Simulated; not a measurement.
# SnSb (Fm-3m): Grüneisen parameters

Wanted: mode Grüneisen parameters of SnSb (Fm-3m).

Main program and level: unnamed code; DFT PBEsol, scalar-relativistic, plane waves, PAW; PAW set soft_1.

## 1. The structure

It takes space group Fm-3m (No. 225, cubic). The conventional cell has a = 6.086 Å, b = 6.086 Å, c = 6.086 Å, α = 90.00°, β = 90.00°, γ = 90.00°. Nearest to Sn lie 6 Sb at 3.04 Å. Sb has 6 Sn at 3.04 Å nearest. Farther neighbours are not listed.

## 2. Phonons on a q mesh

The cell comes from relaxations at this level that are not shown. Stability and thermal properties need the whole zone. Linear response on a 4×4×4 q mesh gives force constants as far as a supercell of that size would.

Contents of input.yaml:

```yaml
crystal:
  lattice:
    - [0.0, 3.043073962, 3.043073962]
    - [3.043073962, 0.0, 3.043073962]
    - [3.043073962, 3.043073962, 0.0]
  atoms:
    - { symbol: Sn, position: [0.0, 0.0, 0.0] }
    - { symbol: Sb, position: [0.5, 0.5, 0.5] }
kpoints:
  mp_grid: { grid: [12, 12, 12] }
hamiltonian:
  xc: pbesol
  pseudopotentials: { kind: paw, paw: { folder: soft_1 }, xc_functional: pbe }
scf:
  occupations: { method: methfessel_paxton, width: 0.2 }
output:
  eigenvalues: true
phonons:
  method: dfpt
  qmesh: [4, 4, 4]
  temperatures: { t_max: 1000, t_step: 50 }
  qpath:
    path:
      - [[0.0, 0.0, 0.0], [0.5, 0.0, 0.5], [0.625, 0.25, 0.625]]
      - [[0.375, 0.375, 0.75], [0.0, 0.0, 0.0], [0.5, 0.5, 0.5], [0.5, 0.25, 0.75], [0.5, 0.0, 0.5]]
    npoints: 10
```

Started as:

```console
> dft run input.yaml --threads 4 --pin off --max-ram 10240MiB --backend cpu --events-out ev --progress --plain --runs-dir out
```

Numbers of over 12 decimals in the logs are rounded to 6 here.

The program printed:

```text
Engine: dft, aarch64-unknown-linux-gnu
Pseudopotentials: kind: paw
Pseudopotential: Sn, paw, valence charge 14, recommended cutoff 420 eV (normal), soft_1/Sn.paw
Pseudopotential: Sb, paw, valence charge 15, recommended cutoff 420 eV (normal), soft_1/Sb.paw
Functional definition: PBEsol
  exchange = pbesol_x
  correlation = pbesol_c
Crystal: 2 atoms, lattice volume = 56.360 Å³
Basis set: ecut = 420 eV, 1067 PW (Γ), exchange–correlation on 60×60×60 points (8 copies of the dense FFT grid, shifted against one another)
Bands: 19, of which v1, the nominal top of the filled ones, is band 15 counted from 1 (14 counted from 0)
Symmetry: 48 space group operations
k-points: 72 of 1728
Non-local potential: Sn, projectors of the file, l = 0: 2, l = 1: 2, l = 2: 2, l = 3: 1
Non-local potential: Sb, projectors of the file, l = 0: 2, l = 1: 2, l = 2: 2, l = 3: 1
PAW form: soft (Blöchl's): semilocal exchange-correlation on the pseudo side does not see the compensation charge
PAW frozen core: Sn, regenerated for the run's functional, and the local potential with it (the file was generated under x = pbe(κ = 0.804, μ = 0.219515), c = pbe(β = 0.066725))
PAW frozen core: Sb, regenerated for the run's functional, and the local potential with it (the file was generated under x = pbe(κ = 0.804, μ = 0.219515), c = pbe(β = 0.066725))
PAW one-centre angular grid: Sn, 590 points (default); XC on 64 Gauss nodes
PAW one-centre angular grid: Sb, 590 points (default); XC on 64 Gauss nodes
Initial density: superposition of atomic densities (chi_scale 0.1, normalization cell, long waves kept (reshape's long-wave potential 0.00 eV rms))
Initial wavefunctions: pseudopotential atomic-orbital guess
Functional: x = pbesol(κ = 0.804, μ = 0.123457), c = pbesol(β = 0.046)
SCF iter   1: F=—  HF=-12358.066709 eV  |F-HF|=—  |Δ(HF+E_count)|=         —  Δρ=1.36e-2  dr2=8.49e-2  ethr=3.10e-3  ⟨swp⟩=5.8  Hψ=7038  notcnv=0
preconditioner: auto → Kerker (q_TF=auto, 2.442 Å⁻¹)  [metal: Δε(μ)=0.046 eV  Ē_g=17.521 eV  σ=0.200 eV  W_gap=0.19  n_scr=14 (ndim 8)  ℏωp=21.6 eV  f_vac=0.000  D(μ)=1.01/eV (n_scr^D=8)]
SCF iter   2: F=—  HF=-12358.058015 eV  |F-HF|=—  |Δ(HF+E_count)|=   8.69e-3  S|Δr|=    0.00e0  Δρ=8.83e-3  dr2=3.51e-2  ethr=2.93e-4  ⟨swp⟩=1.0  Hψ=1954  notcnv=0
SCF iter   3: F=—  HF=-12358.057402 eV  |F-HF|=—  |Δ(HF+E_count)|=   6.13e-4  S|Δr|=    0.00e0  Δρ=1.41e-3  dr2=1.19e-3  ethr=1.21e-4  ⟨swp⟩=2.0  Hψ=2410  notcnv=0
SCF iter   4: F=—  HF=-12358.057583 eV  |F-HF|=—  |Δ(HF+E_count)|=   1.81e-4  S|Δr|=    0.00e0  Δρ=4.20e-4  dr2=1.04e-4  ethr=4.09e-6  ⟨swp⟩=2.5  Hψ=2000  notcnv=0
SCF iter   5: F=—  HF=-12358.057607 eV  |F-HF|=—  |Δ(HF+E_count)|=   2.40e-5  S|Δr|=    0.00e0  Δρ=2.10e-4  dr2=3.46e-5  ethr=3.58e-7  ⟨swp⟩=2.5  Hψ=2319  notcnv=0
SCF iter   6: F=—  HF=-12358.057597 eV  |F-HF|=—  |Δ(HF+E_count)|=   1.01e-5  S|Δr|=    0.00e0  Δρ=6.63e-5  dr2=2.55e-6  ethr=1.19e-7  ⟨swp⟩=2.0  Hψ=2047  notcnv=0
SCF iter   7: F=—  HF=-12358.057595 eV  |F-HF|=—  |Δ(HF+E_count)|=   1.24e-6  S|Δr|=    0.00e0  Δρ=1.11e-5  dr2=5.20e-8  ethr=8.80e-9  ⟨swp⟩=2.0  Hψ=2413  notcnv=0
SCF iter   8: F=—  HF=-12358.057595 eV  |F-HF|=—  |Δ(HF+E_count)|=   3.24e-8  S|Δr|=    0.00e0  Δρ=2.51e-6  dr2=3.32e-9  ethr=1.79e-10  ⟨swp⟩=2.0  Hψ=2418  notcnv=0
SCF iter   9: F=—  HF=-12358.057595 eV  |F-HF|=—  |Δ(HF+E_count)|=  3.46e-11  S|Δr|=    0.00e0  Δρ=3.88e-7  dr2=9.17e-11  ethr=1.14e-11  ⟨swp⟩=2.0  Hψ=2411  notcnv=0
SCF iter  10: F=-12358.057595 eV  HF=-12358.057595 eV  |F-HF|=0.00e0  |Δ(HF+E_count)|=  3.64e-11  S|Δr|=    0.00e0  Δρ=5.15e-8  dr2=1.22e-12  ethr=1.00e-12  ⟨swp⟩=6.8  Hψ=6503  notcnv=0
SCF 1 converged in 10 iterations: F = -12358.057595 eV  dr2 = 1.22e-12
  greatest PAW one-centre occupation: 0.996 electrons in one spin orbital (limit 2), on the Sb atom at site 1 (counted from 0), in its partial waves of l = 2
phonons: the bands overlap, so this run is a metal and interpolates without the dipole-dipole term. If the crystal is really an insulator or semiconductor, its LO-TO splitting is missing
NSCF: frozen V_eff on 72 k-points
NSCF: frozen V_eff on 163 k-points
DFPT response loops at q = (0, 0, 0) (fractional): preconditioner auto → Kerker (q_TF=auto, 2.442 Å⁻¹) (partly filled bands, converged f_vac=0.000); β = 1.00, the filter's whole step (`scf.mixing.beta` (0.50) is not read by the response loops under this deck's `scf.mixing.preconditioner`; to damp them name `kerker` or `kerker_dos`, under which they read `scf.mixing.beta`, and type it under 1.00, their step now; both keys bind the ground state too); Broyden in place of MSR1
NSCF: frozen V_eff on 1872 k-points
DFPT response loops at q = (0, 0, 0.25) (fractional): mixed as the last ones told, above
NSCF: frozen V_eff on 952 k-points
DFPT response loops at q = (0, 0, -0.5) (fractional): mixed as the last ones told, above
NSCF: frozen V_eff on 1020 k-points
DFPT response loops at q = (0, 0.25, 0.25) (fractional): mixed as the last ones told, above
NSCF: frozen V_eff on 3456 k-points
DFPT response loops at q = (0, 0.25, -0.5) (fractional): mixed as the last ones told, above
NSCF: frozen V_eff on 1872 k-points
DFPT response loops at q = (0, 0.25, -0.25) (fractional): mixed as the last ones told, above
NSCF: frozen V_eff on 560 k-points
DFPT response loops at q = (0, -0.5, -0.5) (fractional): mixed as the last ones told, above
NSCF: frozen V_eff on 1020 k-points
DFPT response loops at q = (0.25, -0.5, -0.25) (fractional): mixed as the last ones told, above
SCF converged after 10 iterations
Stability not checked: this state was not tested for a lower state beside it, because cold or Methfessel-Paxton smearing, or corrected tetrahedra, fill the levels in a way that the test cannot read (fill_not_monotonic; see scf.lower_state_search)
Free energy (F): -12358.057595 eV
Harris-Foulkes:  -12358.057595 eV  (|F-HF|=0.00e0)
Internal energy: -12358.056864 eV  (E = F + TS)
E sigma→0 (E₀):  -12358.057413 eV
Entropy (-TS):   -0.000732 eV (-0.366 meV/atom)
Fermi energy:    10.413353 eV
--- Per-component energies (eV) ---
  E_band       = -243.494375
  E_kinetic    = 331.566173
  E_local      = -2573.116949  (includes V_loc(G=0)·N_el)
  E_nonlocal   = 538.726980
  E_hartree    = 1156.311835
  E_xc         = -223.095285
  E_vxc        = -171.470423  (∫ρ·V_xc dr)
  E_paw        = -8764.199003  (= ΣΔE_a)
  E_vpaw       = -681.824234  (= ΣTr[D̂ρ^β])
  E_aug_tail   = 0.000423  (compensation charges beyond the density's cutoff)
  E_ewald      = -2824.867731
  E_core_change = 0.616695  (= ΣΔE_core)
  E_smearing   = -0.000732  (= −TS)
  E_closure    = -0.000000  (closes the sum)
  Σ components = -12358.057595   (vs F -12358.057595, Δ=0.00e0)
--- Band table (eV; the first three rows and the last of 72) ---
  k-point 0: bands = [... 11 lower, 8.0989, 9.5909, 9.5909, 9.5909, 15.0146, 15.0146, 15.0146, 15.8080]
  k-point 1: bands = [... 11 lower, 7.4000, 9.6008, 9.6008, 10.1120, 14.5952, 14.5952, 14.6943, 15.6542]
  k-point 2: bands = [... 11 lower, 6.2058, 9.6394, 9.6394, 10.7630, 13.7610, 13.7610, 14.0380, 15.7047]
  k-point 71: bands = [... 11 lower, 3.3359, 6.0130, 6.0130, 11.4216, 12.1696, 16.0382, 16.0382, 18.4097]
--- Phonons (Γ-DFPT): 2 representative perturbations + reference (Σ response iterations 6) ---
  ASR residual: 6.232e-5 → 0.000e0 eV/Å²; symmetrization residual: 2.166e-5 eV/Å²
  ASR residual per site (eV/Å²): 6.23e-5 3.51e-5
  Γ frequencies (cm⁻¹): 0.00 0.00 0.00 79.62 79.62 79.62
--- Phonons (arbitrary-q DFPT): 8 irreducible q on the 4×4×4 mesh ---
  q = [0.0000, 0.0000, 0.0000] (star 1, of the zone-centre solve; hermiticity 3.09e-5, symmetrization 4.51e-12): 0.00 0.00 0.00 79.62 79.62 79.62
  q = [0.0000, 0.0000, 0.2500] (star 8, 2 solved perturbations on 936 of 1728 k-point pairs; hermiticity 5.92e-6, symmetrization 7.82e-12): 58.75 58.75 73.85 95.13 95.13 112.93
  q = [0.0000, 0.0000, -0.5000] (star 4, 2 solved perturbations on 476 of 1728 k-point pairs; hermiticity 2.31e-13, symmetrization 8.56e-12): 101.83 101.83 102.74 102.74 116.87 130.00
  q = [0.0000, 0.2500, 0.2500] (star 6, 4 solved perturbations in 1608 linear systems a pass and spin channel, the states on 510 of 1728 k-point pairs; hermiticity 1.21e-5, symmetrization 3.03e-13): 26.99 26.99 89.97 89.97 103.99 110.30
  q = [0.0000, 0.2500, -0.5000] (star 24, 4 solved perturbations in 5328 linear systems a pass and spin channel, the states on 1728 of 1728 k-point pairs; hermiticity 1.81e-5, symmetrization 1.03e-12): 62.44 67.15 74.60 111.59 115.22 119.94
  q = [0.0000, 0.2500, -0.2500] (star 12, 4 solved perturbations in 2892 linear systems a pass and spin channel, the states on 936 of 1728 k-point pairs; hermiticity 1.44e-5, symmetrization 1.65e-12): 40.41 97.66 104.79 107.35 109.03 114.65
  q = [0.0000, -0.5000, -0.5000] (star 3, 4 solved perturbations in 886 linear systems a pass and spin channel, the states on 280 of 1728 k-point pairs; hermiticity 8.99e-6, symmetrization 4.94e-13): 23.93 23.93 36.03 92.33 92.33 126.46
  q = [0.2500, -0.5000, -0.2500] (star 6, 4 solved perturbations in 1544 linear systems a pass and spin channel, the states on 510 of 1728 k-point pairs; hermiticity 2.44e-6, symmetrization 8.02e-13): 38.00 38.00 101.05 101.12 114.99 114.99
  sum rule: each row above includes the acoustic sum rule's correction from the zone centre's row sums; it moved no ω² by more than (0.38 cm⁻¹)²
  mesh force constants: q→R imaginary residual 4.71e-18; ASR residual 6.232e-5 → 0.000e0 eV/Å²; symmetrization residual 3.997e-15 eV/Å²
  interpolated dispersion: 62 rows × 6 modes
  density of states and harmonic sums: on the 20×20×20 q-mesh, interpolated from the force constants of a 4×4×4 supercell (no non-analytic term)
  largest difference from the sums on the solved wave vectors: F 1.20e-2 eV, S 1.60e-5 and C_V 4.01e-6 eV/K
  zero-point energy: 0.032863 eV/cell   skipped modes (ω ≤ 0): 3   left out of the sums: 6.25e-5 of the cell's modes: C_V's classical limit lies that fraction below 3 k_B per atom; for a crystal, a wire or a layer, F and S can be off by more, and a phonons.interpolated_qmesh denser along its periods is the remedy for the sampling
```

It took 4.7 min on 4 threads of Arm Neoverse V2, shared host; peak memory 4.2 GiB.

Reading the cycles: dr2 is the Hartree energy of the density residual (eV), the measure of convergence; HF is the Harris–Foulkes estimate of the energy, which meets the free energy F at convergence.

This step gave:

```
volume per atom                                         : 28.18 Å³
gap on the k-mesh                                       : 0 eV
sum-rule residual before enforcement                    : 6.23e-5 eV/Å²
lowest frequency on the path                            : 0 cm⁻¹
point group                                             : m-3m
highest frequency on the path or at a solved wavevector : 130 cm⁻¹
mean frequency                                          : 88.4 cm⁻¹
Debye temperature (second moment)                       : 172 K
logarithmic mean frequency                              : 82.4 cm⁻¹
highest optical mode at the zone centre (no LO-TO term) : 79.62 cm⁻¹
lowest optical zone-centre mode                         : 79.62 cm⁻¹
lowest mode on the q mesh (acoustic modes at Γ apart)   : 23.93 cm⁻¹
zero-point energy per atom                              : 16.43 meV
heat capacity at 300 K                                  : 24.54 J/(mol atoms K)
vibrational entropy at 300 K                            : 48.31 J/(mol atoms K)
```

Frequencies (cm⁻¹) solved at each irreducible wavevector; negative means imaginary. Frequencies by wavevector, by row:

| q in reciprocal lattice units | star | mode 1 | mode 2 | mode 3 | mode 4 | mode 5 | mode 6 |
| --- | --- | --- | --- | --- | --- | --- | --- |
| 0 0 0 | 1 | 0 | 0 | 0 | 79.6 | 79.6 | 79.6 |
| 0 0 0.25 | 8 | 58.8 | 58.8 | 73.8 | 95.1 | 95.1 | 112.9 |
| 0 0 -0.5 | 4 | 101.8 | 101.8 | 102.7 | 102.7 | 116.9 | 130 |
| 0 0.25 0.25 | 6 | 27 | 27 | 90 | 90 | 104 | 110.3 |
| 0 0.25 -0.5 | 24 | 62.4 | 67.2 | 74.6 | 111.6 | 115.2 | 119.9 |
| 0 0.25 -0.25 | 12 | 40.4 | 97.7 | 104.8 | 107.3 | 109 | 114.7 |
| 0 -0.5 -0.5 | 3 | 23.9 | 23.9 | 36 | 92.3 | 92.3 | 126.5 |
| 0.25 -0.5 -0.25 | 6 | 38 | 38 | 101 | 101.1 | 115 | 115 |

Symmetry leaves 8 wavevectors to solve. The lowest mode among them, the acoustic zeros apart, lies at q = (0, -0.5, -0.5) and is real, 23.9 cm⁻¹.

## 3. Relaxing at another volume, volume ratio 0.97

The volume is scaled by 0.97 and held; symmetry leaves nothing to relax, so this is a single point. The modes can then be followed against volume.

input.yaml, the sections that differ from step 2:

```yaml
crystal:
  lattice:
    - [0.0, 3.0123337395, 3.0123337395]
    - [3.0123337395, 0.0, 3.0123337395]
    - [3.0123337395, 3.0123337395, 0.0]
  atoms:
    - { symbol: Sn, position: [0.0, 0.0, 0.0] }
    - { symbol: Sb, position: [0.5, 0.5, 0.5] }
output:
  forces: true
  stress: true
  eigenvalues: true
# kpoints, hamiltonian, scf: as in step 2
# phonons: removed
```

The program printed:

```text
[...]
Crystal: 2 atoms, lattice volume = 54.669 Å³
Basis set: ecut = 420 eV, 1067 PW (Γ), exchange–correlation on 60×60×60 points (8 copies of the dense FFT grid, shifted against one another)
Bands: 19, of which v1, the nominal top of the filled ones, is band 15 counted from 1 (14 counted from 0)
Symmetry: 48 space group operations
[...]
k-points: 72 of 1728
[...]
--- Band table (eV; the first three rows and the last of 72) ---
  k-point 0: bands = [... 11 lower, 8.7994, 10.0349, 10.0349, 10.0349, 15.5892, 15.5892, 15.5892, 16.2789]
  k-point 1: bands = [... 11 lower, 7.9927, 10.0444, 10.0444, 10.6531, 15.1524, 15.1524, 15.2598, 16.1145]
  k-point 2: bands = [... 11 lower, 6.7162, 10.0828, 10.0828, 11.3488, 14.2914, 14.2914, 14.5969, 16.1714]
  k-point 71: bands = [... 11 lower, 3.7223, 6.3212, 6.3212, 11.9622, 12.6968, 16.5147, 16.5147, 19.1421]
[key lines of the parts left out:]
SCF converged after 7 iterations
Free energy (F): -12358.047530 eV
Fermi energy:    10.889707 eV
P = ⅓ Tr σ = 1.9644 GPa (19.644 kbar)
```

It took 0.91 s on 4 threads; peak memory 0.38 GiB.

This step gave:

```yaml
pressure: 1.964 GPa
volume_per_atom: 27.33 Å³
```

The run ends at a pressure of 1.96 GPa.

## 4. Phonons at the other volume, volume ratio 0.97

The phonons are repeated at this volume on the same k and q meshes.

Changes to input.yaml since step 3:

```diff
@@ -16,4 +16,11 @@
 output:
-  forces: true
-  stress: true
   eigenvalues: true
+phonons:
+  method: dfpt
+  qmesh: [4, 4, 4]
+  temperatures: { t_max: 1000, t_step: 50 }
+  qpath:
+    path:
+      - [[0.0, 0.0, 0.0], [0.5, 0.0, 0.5], [0.625, 0.25, 0.625]]
+      - [[0.375, 0.375, 0.75], [0.0, 0.0, 0.0], [0.5, 0.5, 0.5], [0.5, 0.25, 0.75], [0.5, 0.0, 0.5]]
+    npoints: 10
```

The program printed:

```text
[...]
Crystal: 2 atoms, lattice volume = 54.669 Å³
Basis set: ecut = 420 eV, 1067 PW (Γ), exchange–correlation on 60×60×60 points (8 copies of the dense FFT grid, shifted against one another)
Bands: 19, of which v1, the nominal top of the filled ones, is band 15 counted from 1 (14 counted from 0)
Symmetry: 48 space group operations
k-points: 72 of 1728
[...]
SCF iter   1: F=—  HF=-12358.055651 eV  |F-HF|=—  |Δ(HF+E_count)|=         —  Δρ=1.43e-2  dr2=8.82e-2  ethr=3.10e-3  ⟨swp⟩=5.9  Hψ=7079  notcnv=0
[...]
SCF iter  10: F=-12358.047530 eV  HF=-12358.047530 eV  |F-HF|=1.82e-12  |Δ(HF+E_count)|=  3.82e-11  S|Δr|=    0.00e0  Δρ=4.69e-8  dr2=9.34e-13  ethr=1.00e-12  ⟨swp⟩=6.7  Hψ=6440  notcnv=0
SCF 1 converged in 10 iterations: F = -12358.047530 eV  dr2 = 9.34e-13
[...]
NSCF: frozen V_eff on 72 k-points
[...]
SCF converged after 10 iterations
[...]
Free energy (F): -12358.047530 eV
[...]
Internal energy: -12358.046836 eV  (E = F + TS)
E sigma→0 (E₀):  -12358.047357 eV
Entropy (-TS):   -0.000694 eV (-0.347 meV/atom)
Fermi energy:    10.889697 eV
[...]
--- Band table (eV; the first three rows and the last of 72) ---
  k-point 0: bands = [... 11 lower, 8.7993, 10.0348, 10.0348, 10.0348, 15.5892, 15.5892, 15.5892, 16.2789]
  k-point 1: bands = [... 11 lower, 7.9926, 10.0444, 10.0444, 10.6531, 15.1524, 15.1524, 15.2598, 16.1145]
  k-point 2: bands = [... 11 lower, 6.7161, 10.0828, 10.0828, 11.3488, 14.2914, 14.2914, 14.5969, 16.1714]
  k-point 71: bands = [... 11 lower, 3.7223, 6.3212, 6.3212, 11.9622, 12.6968, 16.5147, 16.5147, 19.1421]
[...]
ASR residual: 5.244e-5 → 0.000e0 eV/Å²; symmetrization residual: 1.931e-5 eV/Å²
  ASR residual per site (eV/Å²): 5.24e-5 3.75e-5
  Γ frequencies (cm⁻¹): 0.00 0.00 0.00 90.82 90.82 90.82
--- Phonons (arbitrary-q DFPT): 8 irreducible q on the 4×4×4 mesh ---
[...]
interpolated dispersion: 62 rows × 6 modes
[...]
```

Run time: 4.8 min. Hardware: 4 threads; peak memory 4 GiB; 19 min of CPU time.

Numbers from this step:

```
sum-rule residual before enforcement                    : 5.24e-5 eV/Å²
highest frequency on the path or at a solved wavevector : 138.5 cm⁻¹
mean frequency                                          : 94.5 cm⁻¹
Debye temperature (second moment)                       : 185 K
logarithmic mean frequency                              : 87.4 cm⁻¹
highest optical mode at the zone centre (no LO-TO term) : 90.82 cm⁻¹
lowest optical zone-centre mode                         : 90.82 cm⁻¹
lowest mode on the q mesh (acoustic modes at Γ apart)   : 22.59 cm⁻¹
zero-point energy per atom                              : 17.58 meV
heat capacity at 300 K                                  : 24.47 J/(mol atoms K)
vibrational entropy at 300 K                            : 46.87 J/(mol atoms K)
```

Frequencies (cm⁻¹) solved at each irreducible wavevector; negative means imaginary. Frequencies by wavevector, by row:

| q in reciprocal lattice units | star | mode 1 | mode 2 | mode 3 | mode 4 | mode 5 | mode 6 |
| --- | --- | --- | --- | --- | --- | --- | --- |
| 0 0 0 | 1 | 0 | 0 | 0 | 90.8 | 90.8 | 90.8 |
| 0 0 0.25 | 8 | 61.9 | 61.9 | 77.9 | 104.8 | 104.8 | 122.2 |
| 0 0 -0.5 | 4 | 107.8 | 107.8 | 108.5 | 108.5 | 123.6 | 136.3 |
| 0 0.25 0.25 | 6 | 26.7 | 26.7 | 101.9 | 101.9 | 110.9 | 115.6 |
| 0 0.25 -0.5 | 24 | 65 | 69.8 | 77.2 | 121 | 125 | 130 |
| 0 0.25 -0.25 | 12 | 40.5 | 104.2 | 110.6 | 116.1 | 119.2 | 121.2 |
| 0 -0.5 -0.5 | 3 | 22.6 | 22.6 | 35 | 105.3 | 105.3 | 138.5 |
| 0.25 -0.5 -0.25 | 6 | 37.4 | 37.4 | 107.2 | 107.3 | 126.9 | 126.9 |

The highest optical mode at the zone centre (no LO-TO term) is 90.8 cm⁻¹, +11.2 cm⁻¹ against the base run.

## 5. Relaxing at another volume, volume ratio 1.03

The volume is scaled by 1.03 and held; symmetry leaves nothing to relax, so this is a single point. The modes can then be followed against volume.

input.yaml, the sections that differ from step 4:

```yaml
crystal:
  lattice:
    - [0.0, 3.0732053667, 3.0732053667]
    - [3.0732053667, 0.0, 3.0732053667]
    - [3.0732053667, 3.0732053667, 0.0]
  atoms:
    - { symbol: Sn, position: [0.0, 0.0, 0.0] }
    - { symbol: Sb, position: [0.5, 0.5, 0.5] }
output:
  forces: true
  stress: true
  eigenvalues: true
# kpoints, hamiltonian, scf: as in step 4
# phonons: removed
```

The program printed:

```text
[...]
Crystal: 2 atoms, lattice volume = 58.050 Å³
Basis set: ecut = 420 eV, 1139 PW (Γ), exchange–correlation on 60×60×60 points (8 copies of the dense FFT grid, shifted against one another)
Bands: 19, of which v1, the nominal top of the filled ones, is band 15 counted from 1 (14 counted from 0)
Symmetry: 48 space group operations
[...]
k-points: 72 of 1728
[...]
--- Band table (eV; the first three rows and the last of 72) ---
  k-point 0: bands = [... 11 lower, 7.4417, 9.1729, 9.1729, 9.1729, 14.4700, 14.4700, 14.4700, 15.3643]
  k-point 1: bands = [... 11 lower, 6.8317, 9.1830, 9.1830, 9.6146, 14.0677, 14.0677, 14.1577, 15.2202]
  k-point 2: bands = [... 11 lower, 5.7178, 9.2219, 9.2219, 10.2192, 13.2595, 13.2595, 13.5088, 15.2648]
  k-point 71: bands = [... 11 lower, 2.9700, 5.7228, 5.7228, 10.9133, 11.6736, 15.5872, 15.5872, 17.7187]
[key lines of the parts left out:]
SCF converged after 7 iterations
Free energy (F): -12358.048654 eV
Fermi energy:    9.964025 eV
P = ⅓ Tr σ = -1.6454 GPa (-16.454 kbar)
```

Wall time 0.98 s (4 threads); peak memory 0.38 GiB; 3.3 s of CPU time.

This step gave:

```
pressure        : -1.645 GPa
volume per atom : 29.03 Å³
```

The run ends at a pressure of -1.65 GPa.

[end of part 1 of 2]

[Logs are printed without paths, hosts, clocks, repeated set-up lines and the standing remarks that a program may print on its own settings, such as how far it seeks lower states.]

[Hosts, paths, dates, database ids (printed as entryN), source tags and the programs' standing remarks are cut or masked in the printed files.]
